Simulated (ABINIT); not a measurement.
**Quasiparticle gap of K2S (Fm-3m) in ABINIT**

How does a plane-wave GW calculation on K2S (Fm-3m) run from the first input to the gap?

Method: PBE and many-body steps on it, plane waves, in ABINIT 10.8.3.

This is a report of a sequence of runs, with most program output left out.

## (1) Set-up

It takes space group Fm-3m (No. 225, cubic). Conventional cell: a = 7.391 Å, b = 7.391 Å, c = 7.391 Å, α = 90.00°, β = 90.00°, γ = 90.00°. Nearest to K lie 4 S at 3.20 Å. Nearest to S lie 8 K at 3.20 Å. Farther neighbours and most contacts between anions are not listed.

As a file:

```cif
data_structure
_symmetry_space_group_name_H-M 'P 1'
_symmetry_Int_Tables_number 1
_cell_length_a 5.2262
_cell_length_b 5.2262
_cell_length_c 5.2262
_cell_angle_alpha 60.000
_cell_angle_beta 60.000
_cell_angle_gamma 60.000
_cell_volume 100.94
loop_
_atom_site_label
_atom_site_type_symbol
_atom_site_fract_x
_atom_site_fract_y
_atom_site_fract_z
_atom_site_occupancy
K1 K 0.25000 0.25000 0.25000 1
K2 K 0.75000 0.75000 0.75000 1
S3 S 0.00000 0.00000 0.00000 1
```

The cell and positions come from the Crystallography Open Database and are kept as given unless a step says otherwise.

## (2) Ground state

This step: ABINIT 10.8.3; DFT, PBE, plane waves, norm-conserving pseudopotentials.

The ground-state density comes first.

run.abi

```
acell 3*1.0 Angstrom
rprim 
  -0.000000000000 3.695500000000 3.695500000000
  3.695500000000 -0.000000000000 3.695500000000
  3.695500000000 3.695500000000 -0.000000000000
ntypat 2
znucl 19 16
natom 3
typat 1 1 2
xred 
  0.250000000000 0.250000000000 0.250000000000
  0.750000000000 0.750000000000 0.750000000000
  0.000000000000 0.000000000000 0.000000000000
pp_dirpath "pseudos"
pseudos "K.upf, S.upf"
ecut 33
ngkpt 6 6 6
nshiftk 1
shiftk 0 0 0
kptopt 1
chksymbreak 0
nband 17
occopt 1
tolvrs 1e-10
nstep 60
prtwf 0
optforces 0
optstress 0
indata_prefix "in"
outdata_prefix "out"
tmpdata_prefix "tmp"
```

Launch:

```bash
$ OMP_NUM_THREADS=1 mpirun -n 4 abinit run.abi > log
```

It took 36 s on 4 MPI ranks of Arm Neoverse N1, shared host; peak memory 0.4 GiB; 2.4 min of CPU time.

Numbers from this step:

```
total energy               : -1939.2211 eV
gap                        : 2.395 eV
k of the valence top       : 0.5, 0.5, 0
k of the conduction bottom : 0, 0, 0
least direct gap           : 2.597 eV
```

The gap is indirect, with the least direct gap 0.20 eV higher.

## (3) Bands along the symmetry lines

Levels along a band path, at the cheap level, show where the edges lie and whether the meshes to come will hold them.

run.abi

```
acell 3*1.0 Angstrom
rprim 
  -0.000000000000 3.695500000000 3.695500000000
  3.695500000000 -0.000000000000 3.695500000000
  3.695500000000 3.695500000000 -0.000000000000
ntypat 2
znucl 19 16
natom 3
typat 1 1 2
xred 
  0.250000000000 0.250000000000 0.250000000000
  0.750000000000 0.750000000000 0.750000000000
  0.000000000000 0.000000000000 0.000000000000
pp_dirpath "pseudos"
pseudos "K.upf, S.upf"
ecut 33
iscf -2
irdden 1
kptopt 0
nkpt 50
kpt 
  0.00000000 0.00000000 0.00000000
  0.06250000 0.00000000 0.06250000
  0.12500000 0.00000000 0.12500000
  0.18750000 0.00000000 0.18750000
  0.25000000 0.00000000 0.25000000
  0.31250000 0.00000000 0.31250000
  0.37500000 0.00000000 0.37500000
  0.43750000 0.00000000 0.43750000
  0.50000000 0.00000000 0.50000000
  0.51562500 0.03125000 0.51562500
  0.53125000 0.06250000 0.53125000
  0.54687500 0.09375000 0.54687500
  0.56250000 0.12500000 0.56250000
  0.57812500 0.15625000 0.57812500
  0.59375000 0.18750000 0.59375000
  0.60937500 0.21875000 0.60937500
  0.62500000 0.25000000 0.62500000
  0.37500000 0.37500000 0.75000000
  0.32812500 0.32812500 0.65625000
  0.28125000 0.28125000 0.56250000
  0.23437500 0.23437500 0.46875000
  0.18750000 0.18750000 0.37500000
  0.14062500 0.14062500 0.28125000
  0.09375000 0.09375000 0.18750000
  0.04687500 0.04687500 0.09375000
  0.00000000 0.00000000 0.00000000
  0.06250000 0.06250000 0.06250000
  0.12500000 0.12500000 0.12500000
  0.18750000 0.18750000 0.18750000
  0.25000000 0.25000000 0.25000000
  0.31250000 0.31250000 0.31250000
  0.37500000 0.37500000 0.37500000
  0.43750000 0.43750000 0.43750000
  0.50000000 0.50000000 0.50000000
  0.50000000 0.46875000 0.53125000
  0.50000000 0.43750000 0.56250000
  0.50000000 0.40625000 0.59375000
  0.50000000 0.37500000 0.62500000
  0.50000000 0.34375000 0.65625000
  0.50000000 0.31250000 0.68750000
  0.50000000 0.28125000 0.71875000
  0.50000000 0.25000000 0.75000000
  0.50000000 0.21875000 0.71875000
  0.50000000 0.18750000 0.68750000
  0.50000000 0.15625000 0.65625000
  0.50000000 0.12500000 0.62500000
  0.50000000 0.09375000 0.59375000
  0.50000000 0.06250000 0.56250000
  0.50000000 0.03125000 0.53125000
  0.50000000 0.00000000 0.50000000
istwfk *1
nband 19
nbdbuf 2
tolwfr 1e-08
nstep 40
prtwf 0
prtvol 0
indata_prefix "in"
outdata_prefix "out"
tmpdata_prefix "tmp"
```

Run time: 88 s. Hardware: 4 MPI ranks; peak memory 0.37 GiB; 5.9 min of CPU time.

This step gave:

* gap: 2.395 eV
* k of the valence top: 0.5, 0, 0.5
* k of the conduction bottom: 0, 0, 0
* least direct gap: 2.597 eV

The gap is 2.395 eV, as in the run before at this level.

Electronic bands along the path, in eV, zero at the top of the highest filled band:

```
    point  band 9  band 10  band 11  band 12  band 13  band 14  band 15  band 16
        Γ   -9.62    -0.20    -0.20    -0.20     2.40     5.47     5.47     7.48
  halfway   -9.48    -0.59    -0.10    -0.10     3.69     5.01     5.93     6.52
        X   -9.37    -0.75     0.00     0.00     3.52     5.30     6.62     6.62
  halfway   -9.37    -0.69    -0.06     0.00     3.57     5.36     6.50     6.65
        U   -9.37    -0.55    -0.21    -0.02     3.74     5.47     6.32     6.72
jump to K   -9.37    -0.55    -0.21    -0.02     3.74     5.47     6.32     6.72
  halfway   -9.48    -0.51    -0.16    -0.12     3.80     5.41     5.57     6.77
        Γ   -9.62    -0.20    -0.20    -0.20     2.40     5.47     5.47     7.48
  halfway   -9.51    -0.49    -0.14    -0.14     3.45     5.58     5.58     6.48
        L   -9.42    -0.62    -0.07    -0.07     4.73     5.04     5.82     5.82
  halfway   -9.39    -0.50    -0.23    -0.04     4.10     5.48     5.98     6.15
        W   -9.37    -0.38    -0.38    -0.01     3.72     5.78     5.78     6.74
  halfway   -9.37    -0.64    -0.11    -0.01     3.61     5.43     6.28     6.83
        X   -9.37    -0.75     0.00     0.00     3.52     5.30     6.62     6.62
```

## (4) Empty states on the mesh, 2×2×2 mesh, 57 bands

The sums over transitions need many empty states on a uniform mesh; this step solves for them.

run.abi

```
acell 3*1.0 Angstrom
rprim 
  -0.000000000000 3.695500000000 3.695500000000
  3.695500000000 -0.000000000000 3.695500000000
  3.695500000000 3.695500000000 -0.000000000000
ntypat 2
znucl 19 16
natom 3
typat 1 1 2
xred 
  0.250000000000 0.250000000000 0.250000000000
  0.750000000000 0.750000000000 0.750000000000
  0.000000000000 0.000000000000 0.000000000000
pp_dirpath "pseudos"
pseudos "K.upf, S.upf"
ecut 33
ngkpt 2 2 2
nshiftk 1
shiftk 0 0 0
kptopt 1
chksymbreak 0
iscf -2
irdden 1
istwfk *1
nband 57
nbdbuf 4
tolwfr 1e-09
nstep 60
prtvol 0
indata_prefix "in"
outdata_prefix "out"
tmpdata_prefix "tmp"
```

Wall time 20 s (4 MPI ranks); peak memory 0.3 GiB; 79 s of CPU time.

This step gave:

| Property | Result |
| --- | --- |
| gap | 2.395 eV |
| k of the valence top | 0.5, 0.5, 0 |
| k of the conduction bottom | 0, 0, 0 |
| least direct gap | 2.597 eV |
| k points computed | 3 |
| lowest point of the top converged band, above the valence top | 26.51 eV |

On this mesh the gap is 2.395 eV.

## (5) Screening, 2×2×2 mesh, 53 bands, screening to 87.1 eV

The RPA dielectric matrix is built and inverted for each q.

This step: RPA screening on PBE, plane waves, norm-conserving pseudopotentials.

run.abi: that of step 4 with these lines changed.

```diff
@@ -21,10 +21,11 @@
 chksymbreak 0
-iscf -2
-irdden 1
 istwfk *1
-nband 57
-nbdbuf 4
-tolwfr 1e-09
-nstep 60
-prtvol 0
+occopt 1
+irdwfk 1
+optdriver 3
+nband 53
+ecuteps 3.2
+inclvkb 2
+awtr 1
+symchi 1
 indata_prefix "in"
```

Wall time 7.2 s (4 MPI ranks); peak memory 0.65 GiB; 28 s of CPU time.

This step gave:

- ε∞ with local fields, on this mesh, along the program's q direction: 3.502
- the same without local fields: 4.282
- plasma frequency: 18.11 eV
- plane waves in the screening matrix: 169

Local fields lower ε∞ by 18 %. On a Γ-centred mesh this coarse the value itself is usually too large, while a short band sum pulls it down.

## (6) Self-energy, 2×2×2 mesh, 53 bands, screening to 87.1 eV

The self-energy is evaluated for the states that the input lists, and the levels follow from it, in one-shot runs by the linearised quasiparticle equation.

This step: G0W0 on PBE, plane waves, norm-conserving pseudopotentials.

run.abi: that of step 5 with these lines changed.

```diff
@@ -24,8 +24,17 @@
 irdwfk 1
-optdriver 3
+optdriver 4
 nband 53
+gwcalctyp 0
+ecutsigx 33
+symsigma 1
+nkptgw 2
+kptgw 
+  0.5000000000 0.5000000000 0.0000000000
+  0.0000000000 0.0000000000 0.0000000000
+bdgw 
+  11 14
+  10 15
 ecuteps 3.2
-inclvkb 2
-awtr 1
-symchi 1
+irdscr 1
+ppmodel 1
 indata_prefix "in"
```

Run time: 6.1 s. Hardware: 4 MPI ranks; peak memory 0.36 GiB; 24 s of CPU time.

This step gave:

| Quantity | Value |
| --- | --- |
| G0W0 gap on the points computed | 3.625 eV |
| starting gap on the mesh | 2.395 eV |
| k of the valence top | 0.5, 0.5, 0 |
| k of the conduction bottom | 0, 0, 0 |
| Z at the valence top | 0.789 |
| Z at the conduction bottom | 0.843 |
| least direct G0W0 gap on the computed points | 3.824 eV |

The gap on the mesh goes from 2.40 eV to 3.62 eV, a correction of +1.23 eV.

Limits: finite bands, cutoff and mesh; coarse k mesh. v1 is the top filled band, c1 the lowest empty one. The levels before and after the correction (eV, zero at the valence-band top of each column):

```
           conduction bottom  valence top
Kohn-Sham               2.40         0.00
     G0W0               3.62         0.00
```

```
                       level  energy (eV)
Kohn-Sham  (0.5 0.5 0) v2-v1        0.000
Kohn-Sham     (0.5 0.5 0) c1        3.516
Kohn-Sham     (0.5 0.5 0) c2        5.303
Kohn-Sham            Γ v3-v1       -0.201
Kohn-Sham               Γ c1        2.395
Kohn-Sham            Γ c2-c3        5.467
     G0W0  (0.5 0.5 0) v2-v1        0.000
     G0W0     (0.5 0.5 0) c1        4.753
     G0W0     (0.5 0.5 0) c2        7.460
     G0W0            Γ v3-v1       -0.199
     G0W0               Γ c1        3.625
     G0W0            Γ c2-c3        7.914
```

## (7) Where the time went

Times are wall times on 4 MPI ranks of Arm Neoverse N1, shared host, good to a factor of about two.

```
                          step   time  share  memory (GiB)
                  ground state   36 s   23 %           0.4
bands along the symmetry lines   88 s   56 %          0.37
      empty states on the mesh   20 s   13 %           0.3
                     screening  7.2 s    5 %          0.65
                   self-energy  6.1 s    4 %          0.36
```

## (8) Results

- PBE gap: 2.40 eV, indirect
- G0W0 gap on the mesh: 3.62 eV
- GW settings: 2×2×2 mesh, 53 bands, screening to 87.1 eV, Godby-Needs plasmon pole
- known limits: not at the basis limit; coarse k mesh

In words: G0W0 moves the gap on the mesh from 2.40 eV to 3.62 eV (+1.23 eV), with Z of 0.79 and 0.84 at the edges. Local fields lower the RPA ε∞ on this mesh from 4.28 to 3.50; a Γ-centred mesh this coarse tends to raise both, most where the direct gap is narrow, while a short band sum lowers them. Only 2 of the mesh's irreducible points were corrected, so a valley elsewhere could overtake. The dearest step here is «bands along the symmetry lines». Bands and cutoff are finite, so the gap is not at the basis limit. The miss can reach some tenths of an eV and take either sign; the mesh is an error of its own. In the G0W0 run levels were corrected at 2 k points alone, so a gap called «on the mesh» is the least over those, and an edge elsewhere would be missed. The 2×2×2 mesh is coarse for this cell, which bears on the long-range parts of exchange and screening.

[Paths, hosts, dates, memory and timing lines, banners, echoed tables and standing remarks are left out of the program output.]

[Logs are printed without paths, hosts, clocks, repeated set-up lines and the standing remarks that a program may print on its own settings, such as how far it seeks lower states.]

[Runs of the session that timed out or met a known fault of the program may be left out.]

[Hosts, paths, dates, database ids (printed as entryN), source tags and the programs' standing remarks are cut or masked in the printed files.]

[G0W0 gaps are taken among the corrected bands and points alone; a level outside them can change the order at an edge.]

[Where the unnamed code stands beside ABINIT at settings called matched, ABINIT's density can come from a denser mesh and the files from another edition; pairs whose starting gaps differed by over 0.03 eV were left out, so agreement reads better than it is.]
